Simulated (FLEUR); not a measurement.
# Magnetic state of CrSBr from several starts, part 2 of 3

Does CrSBr prefer parallel or opposed moments?

FLEUR MaX-R8.1; PBE with U = 3.5 eV on Cr d; all-electron FLAPW, Dirac cores, scalar-relativistic bands.

So far, largest spin moment in the muffin-tin sphere (μB): step 2 (run 1 (ferro ++)) 3.21.

### Step 3. Run 2 (antiferro +-)

Another pattern of signs weighs the neighbour shells otherwise.

inp.xml

```
<?xml version="1.0" encoding="UTF-8" standalone="no"?>
<fleurInput fleurInputVersion="0.39">
   <comment>
      CrSBr
   </comment>
   <calculationSetup>
      <cutoffs Kmax="4.31" Gmax="12.9" GmaxXC="12.9" numbands="0"/>
      <scfLoop itmax="120" minDistance="0.0001" maxIterBroyd="15" imix="Anderson" alpha="0.05" precondParam="0.0" spinf="2.0" sdNocoIR="T"/>
      <coreElectrons ctail="T" frcor="F" kcrel="0" coretail_lmax="0"/>
      <xcFunctional name="pbe" relativisticCorrections="F"/>
      <magnetism jspins="2"/>
      <soc l_soc="F" theta="0.0" phi="0.0" spav="F"/>
      <expertModes spex="0" secvar="F"/>
      <geometryOptimization l_f="F" forcealpha="1.0" forcemix="BFGS" epsdisp="0.00001" epsforce="0.00001"/>
      <ldaU l_linMix="F" mixParam="0.05" spinf="1.0"/>
   </calculationSetup>
   <cell>
      <bzIntegration valenceElectrons="54.0" mode="hist" fermiSmearingEnergy="0.00367493">
         <kPointListSelection listName="default-1"/>
         <xi:include xmlns:xi="http://www.w3.org/2001/XInclude" href="kpts.xml"> </xi:include>
      </bzIntegration>
      <xi:include xmlns:xi="http://www.w3.org/2001/XInclude" href="sym.xml"> </xi:include>
      <bulkLattice scale="1.0">
         <bravaisMatrix>
            <row-1>    6.6904924607584748     0.0000000000000000     0.0000000000000000</row-1>
            <row-2>    0.0000000000000000     8.9865393897448929     0.0000000000000000</row-2>
            <row-3>    0.0000000000000000     0.0000000000000000    15.8624411197937754</row-3>
         </bravaisMatrix>
      </bulkLattice>
   </cell>
   <atomSpecies>
      <species name="Chromium (3.001" element="Cr" atomicNumber="24">
         <mtSphere radius="2.67" gridPoints="883" logIncrement="0.014"/>
         <atomicCutoffs lmax="10" lnonsphr="8"/>
         <electronConfig flipSpins="F">
            <coreConfig>(1s1/2) (2s1/2) (2p1/2) (2p3/2)</coreConfig>
            <valenceConfig>(3s1/2) (3p1/2) (3p3/2) (4s1/2) (3d3/2) (3d5/2)</valenceConfig>
            <stateOccupation state="(4s1/2)" spinUp="0.5" spinDown="0.5"/>
            <stateOccupation state="(3d3/2)" spinUp="1.0005" spinDown="0.9995"/>
            <stateOccupation state="(3d5/2)" spinUp="3.0" spinDown="0.0"/>
         </electronConfig>
         <energyParameters s="4" p="4" d="3" f="4"/>
         <ldaU l="2" U="3.5" J="0.0" l_amf="F"/>
         <lo type="SCLO" l="0" n="3" eDeriv="0"/>
         <lo type="SCLO" l="1" n="3" eDeriv="0"/>
      </species>
      <species name="Chromium (-3.001" element="Cr" atomicNumber="24">
         <mtSphere radius="2.67" gridPoints="883" logIncrement="0.014"/>
         <atomicCutoffs lmax="10" lnonsphr="8"/>
         <electronConfig flipSpins="F">
            <coreConfig>(1s1/2) (2s1/2) (2p1/2) (2p3/2)</coreConfig>
            <valenceConfig>(3s1/2) (3p1/2) (3p3/2) (4s1/2) (3d3/2) (3d5/2)</valenceConfig>
            <stateOccupation state="(4s1/2)" spinUp="0.5" spinDown="0.5"/>
            <stateOccupation state="(3d3/2)" spinUp="0.9995" spinDown="1.0005"/>
            <stateOccupation state="(3d5/2)" spinUp="0.0" spinDown="3.0"/>
         </electronConfig>
         <energyParameters s="4" p="4" d="3" f="4"/>
         <ldaU l="2" U="3.5" J="0.0" l_amf="F"/>
         <lo type="SCLO" l="0" n="3" eDeriv="0"/>
         <lo type="SCLO" l="1" n="3" eDeriv="0"/>
      </species>
      <species name="Sulfur (S)" element="S" atomicNumber="16">
         <mtSphere radius="1.74" gridPoints="575" logIncrement="0.02"/>
         <atomicCutoffs lmax="6" lnonsphr="4"/>
         <electronConfig flipSpins="F">
            <coreConfig>(1s1/2) (2s1/2) (2p1/2) (2p3/2)</coreConfig>
            <valenceConfig>(3s1/2) (3p1/2) (3p3/2)</valenceConfig>
            <stateOccupation state="(3p1/2)" spinUp="0.666667" spinDown="0.666667"/>
            <stateOccupation state="(3p3/2)" spinUp="1.333333" spinDown="1.333333"/>
         </electronConfig>
         <energyParameters s="3" p="3" d="3" f="4"/>
      </species>
      <species name="Bromine (Br)" element="Br" atomicNumber="35">
         <mtSphere radius="1.97" gridPoints="651" logIncrement="0.019"/>
         <atomicCutoffs lmax="8" lnonsphr="6"/>
         <electronConfig flipSpins="F">
            <coreConfig>(1s1/2) (2s1/2) (2p1/2) (2p3/2) (3s1/2) (3p1/2) (3p3/2) (3d3/2) (3d5/2)</coreConfig>
            <valenceConfig>(4s1/2) (4p1/2) (4p3/2)</valenceConfig>
            <stateOccupation state="(4p1/2)" spinUp="0.833333" spinDown="0.833333"/>
            <stateOccupation state="(4p3/2)" spinUp="1.666667" spinDown="1.666667"/>
         </electronConfig>
         <energyParameters s="4" p="4" d="4" f="4"/>
      </species>
   </atomSpecies>
   <atomGroups>
      <atomGroup species="Chromium (3.001">
         <relPos label="                   1">1.000/2.000 .0000000000 -.1212566000</relPos>
         <force calculate="T" relaxXYZ="TTT"/>
      </atomGroup>
      <atomGroup species="Chromium (-3.001">
         <relPos label="                   2">.0000000000 1.000/2.000 .1212566000</relPos>
         <force calculate="T" relaxXYZ="TTT"/>
      </atomGroup>
      <atomGroup species="Sulfur (S)">
         <relPos label="                   3">1.000/2.000 1.000/2.000 -.0704985700</relPos>
         <force calculate="T" relaxXYZ="TTT"/>
      </atomGroup>
      <atomGroup species="Sulfur (S)">
         <relPos label="                   4">.0000000000 .0000000000 .0704985700</relPos>
         <force calculate="T" relaxXYZ="TTT"/>
      </atomGroup>
      <atomGroup species="Bromine (Br)">
         <relPos label="                   5">.0000000000 .0000000000 -.3340421400</relPos>
         <force calculate="T" relaxXYZ="TTT"/>
      </atomGroup>
      <atomGroup species="Bromine (Br)">
         <relPos label="                   6">1.000/2.000 1.000/2.000 .3340421400</relPos>
         <force calculate="T" relaxXYZ="TTT"/>
      </atomGroup>
   </atomGroups>
   <output dos="F" band="F" slice="F">
      <bandDOS minEnergy="-.5*Htr" maxEnergy="0.5*Htr" sigma="0.015" storeEVData="T"/>
      <plotting iplot="0" polar="F">
         <plot TwoD="T" vec1="  1.0  0.0  0.0" vec2="  0.0  1.0  0.0" vec3="  0.0  0.0  1.0" zero="  0.0  0.0  0.0" file="plot"/>
      </plotting>
      <moessbauerParams electricFieldGradient="F" isomerShift="F" coreHyperfine="F" valenceHyperfine="F"/>
   </output>
</fleurInput>
```

crystal.txt

```
CrSBr
&input film=F cartesian=F /
3.54045614000  0.00000000000  0.00000000000
0.00000000000  4.75547185000  0.00000000000
0.00000000000  0.00000000000  8.39404235000
1.8897261246
1.0 1.0 1.0

6
24 0.50000000000  0.00000000000  0.87874340000 : 3.001
24 0.00000000000  0.50000000000  0.12125660000 : -3.001
16 0.50000000000  0.50000000000  0.92950143000
16 0.00000000000  0.00000000000  0.07049857000
35 0.00000000000  0.00000000000  0.66595786000
35 0.50000000000  0.50000000000  0.33404214000

&kpt div1=8 div2=6 div3=4 gamma=T /
```

The run is started by

```
> OMP_NUM_THREADS=1 inpgen -f crystal.txt > inpgen.log  # inp.xml is then edited as shown
> OMP_NUM_THREADS=1 mpirun -n 4 fleur_MPI > fleur.log
```

Output:

```text
[banner, memory and clock lines left out]
Welcome to FLEUR        (www.flapw.de)
      MaX-Release 8.1          (www.max-centre.eu)

 ========== k-point set info ==========
 Selected k-point list: default-1
 k-point list type: mesh
 8 x 6 x 4
 Number of k points: 60

 ------------Calculation Setup---------------------------
 Number of PE/node        :            4
 Number of OMP-threads    :            1
 k-points in parallel     :            4
 pe's per k-point         :            1
 No of k-point loops      :           15
 Eigenvalue solver        :       lapack
 Number of basis functions:         1344
 Approximate size of matrices (H+S) per k-point:         0.054 GB
 no density matrix found ... skipping LDA+U
 Reset of history
 Iteration:     1   Distance:      21.22309921 me/bohr^3
 Iteration:     2   Distance:      18.19106943 me/bohr^3
 Iteration:     3   Distance:      15.27918641 me/bohr^3
 Iteration:     4   Distance:      10.18380681 me/bohr^3
 Iteration:     5   Distance:      13.89374296 me/bohr^3
 Iteration:     6   Distance:       2.97630594 me/bohr^3
 Iteration:     7   Distance:       1.87475269 me/bohr^3
 Iteration:     8   Distance:       1.59323861 me/bohr^3
 Iteration:     9   Distance:       1.54071683 me/bohr^3
 Iteration:    10   Distance:       0.41198786 me/bohr^3
 Iteration:    11   Distance:       0.47371188 me/bohr^3
 Iteration:    12   Distance:       0.31566740 me/bohr^3
 Iteration:    13   Distance:       0.14199959 me/bohr^3
 Iteration:    14   Distance:       0.05719417 me/bohr^3
 Iteration:    15   Distance:       0.05097175 me/bohr^3
 Iteration:    16   Distance:       0.03317804 me/bohr^3
 Iteration:    17   Distance:       0.02509006 me/bohr^3
 Iteration:    18   Distance:       0.01253680 me/bohr^3
 Iteration:    19   Distance:       0.00948042 me/bohr^3
 Iteration:    20   Distance:       0.00492310 me/bohr^3
 Iteration:    21   Distance:       0.00592934 me/bohr^3
 Iteration:    22   Distance:       0.00306781 me/bohr^3
 Iteration:    23   Distance:       0.00171457 me/bohr^3
 Iteration:    24   Distance:       0.00055340 me/bohr^3
 Iteration:    25   Distance:       0.00046107 me/bohr^3
 Iteration:    26   Distance:       0.00012371 me/bohr^3
 Iteration:    27   Distance:       0.00003471 me/bohr^3

 ********************************************************************
 Run finished successfully
 Stop message:
   all done
 ********************************************************************

--- out.xml (last complete iteration) ---
<iteration numberForCurrentRun="   27" overallNumber="   27">
         [... left out ...]
         <bandgap value="0.9422059446" units="eV"/>
         <sumValenceSingleParticleEnergies value="-28.3410464564" units="Htr"/>
         <FermiEnergy value="0.1515693291" units="Htr"/>
         <valenceDensity>
            <mtCharges spin="1">
               <mtCharge atomType="1" total="8.2885675" s="1.2224528" p="3.3045023" d="3.6940634" f="0.0518216"/>
               <mtCharge atomType="2" total="5.1498448" s="1.1933913" p="3.2763104" d="0.6080734" f="0.0539112"/>
               <mtCharge atomType="3" total="1.5189438" s="0.5469251" p="0.9588112" d="0.0123559" f="0.0007180"/>
               <mtCharge atomType="4" total="1.4964971" s="0.5482321" p="0.9360326" d="0.0112625" f="0.0008307"/>
               <mtCharge atomType="5" total="2.0401591" s="0.7135878" p="1.3179899" d="0.0072393" f="0.0011087"/>
               <mtCharge atomType="6" total="2.0742992" s="0.7133911" p="1.3558913" d="0.0044849" f="0.0004655"/>
            </mtCharges>
            <mtCharges spin="2">
               <mtCharge atomType="1" total="5.1498418" s="1.1933911" p="3.2763103" d="0.6080707" f="0.0539113"/>
               <mtCharge atomType="2" total="8.2885656" s="1.2224529" p="3.3045025" d="3.6940613" f="0.0518216"/>
               <mtCharge atomType="3" total="1.4965009" s="0.5482324" p="0.9360362" d="0.0112624" f="0.0008307"/>
               <mtCharge atomType="4" total="1.5189469" s="0.5469254" p="0.9588141" d="0.0123559" f="0.0007180"/>
               <mtCharge atomType="5" total="2.0742993" s="0.7133907" p="1.3558919" d="0.0044848" f="0.0004655"/>
               <mtCharge atomType="6" total="2.0401540" s="0.7135883" p="1.3179841" d="0.0072394" f="0.0011087"/>
            </mtCharges>
            <spinDependentCharge spin="1" total="27.0000000" interstitial="6.4316885" mtSpheres="20.5683115"/>
            <spinDependentCharge spin="2" total="27.0000000" interstitial="6.4316915" mtSpheres="20.5683086"/>
            <totalCharge value="54.0000000000"/>
         </valenceDensity>
         [... left out ...]
         <magneticMomentsInMTSpheres units="muBohr">
            <globalMagMoment atomType="1" vec="0.00000   0.00000   3.13873"/>
            <localMagMoment atomType="1" vec="0.00000   0.00000   3.13873"/>
            <globalMagMoment atomType="2" vec="0.00000   0.00000  -3.13872"/>
            <localMagMoment atomType="2" vec="0.00000   0.00000  -3.13872"/>
            <globalMagMoment atomType="3" vec="0.00000   0.00000   0.02244"/>
            <localMagMoment atomType="3" vec="0.00000   0.00000   0.02244"/>
            <globalMagMoment atomType="4" vec="0.00000   0.00000  -0.02245"/>
            <localMagMoment atomType="4" vec="0.00000   0.00000  -0.02245"/>
            <globalMagMoment atomType="5" vec="0.00000   0.00000  -0.03412"/>
            <localMagMoment atomType="5" vec="0.00000   0.00000  -0.03412"/>
            <globalMagMoment atomType="6" vec="0.00000   0.00000   0.03413"/>
            <localMagMoment atomType="6" vec="0.00000   0.00000   0.03413"/>
         </magneticMomentsInMTSpheres>
         [... left out ...]
         <totalEnergy value="    -8113.4810055248" units="Htr">
            <sumOfEigenvalues value="    -4703.6094214969">
               <coreElectrons value="-4675.2683750405"/>
               <valenceElectrons value="-28.3410464564"/>
            </sumOfEigenvalues>
            <densityCoulombPotentialIntegral value="-12544.0723311802"/>
            <densityEffectivePotentialIntegral value="-12977.4246407939"/>
            <chargeDenXCDenIntegral value="-333.6395370685"/>
            <FockExchangeEnergyValence value="0.0000000000"/>
            <FockExchangeEnergyCore value="0.0000000000"/>
         [... left out ...]
            <dftUCorrection value="-0.4076059432"/>
            <tkbTimesEntropy value="0.0000535324"/>
            <freeEnergy value="-8113.4810590572"/>
            <extrapolationTo0K value="-8113.4810322910"/>
         </totalEnergy>
         [... left out ...]
         <ldaUDensityMatrixConvergence>
            <distance spin="1" distance="0.000006"/>
            <distance spin="2" distance="0.000006"/>
         </ldaUDensityMatrixConvergence>
         <densityConvergence units="me/bohr^3">
            <chargeDensity spin="1" distance="0.0000251262"/>
            <chargeDensity spin="2" distance="0.0000235656"/>
            <overallChargeDensity distance="0.0000347053"/>
            <spinDensity distance="0.0000341886"/>
         </densityConvergence>
      </iteration>
```

Elapsed: 34 min, on 4 MPI ranks of Arm Neoverse V1, shared host; peak memory 0.91 GiB; 2.2 h of CPU time.

Spin moment in the muffin-tin sphere by atom:

```
atom  spin moment in the muffin-tin sphere (μB)
 Cr1                                       3.14
 Cr2                                      -3.14
  S3                                       0.02
  S4                                      -0.02
 Br5                                      -0.03
 Br6                                       0.03
```

Numbers from this step:

- free energy: -220779.0669 eV
- program's band gap on this mesh (in a metal only a level spacing): 0.9422 eV
- magnetization: 0 μB
- final state: antiferromagnetic

It lies 52.4 meV a seeded atom over the first start, and its largest moment is 3.14 μB against 3.21 μB.

### Step 4. The states side by side

Free energies are divided by the number of seeded atoms.

Orders:

```
       start                                  final state  typed order kept  energy over the lowest (meV a seeded atom)  largest sphere moment (μB)  net moment (μB a primitive cell)  mesh matched  CPU time (s)
    ferro ++  ferromagnetic, with opposed induced moments               yes                                           0                       3.212                                 6           yes          2785
antiferro +-                            antiferromagnetic               yes                                       52.38                       3.139                                 0           yes          8068
```

(Continued in part 3 of 3.)

[Logs and program files are shortened in this print: banners, set-up blocks, solver, clock and traceback lines can be left out without a mark of their own.]

[Logs are printed without paths, hosts, clocks, repeated set-up lines and the standing remarks that a program may print on its own settings, such as how far it seeks lower states.]

[Hosts, paths, dates, database ids (printed as entryN), source tags and the programs' standing remarks are cut or masked in the printed files.]

[Where a cell is said to come from a database of computed structures, the database is the Materials Project.]
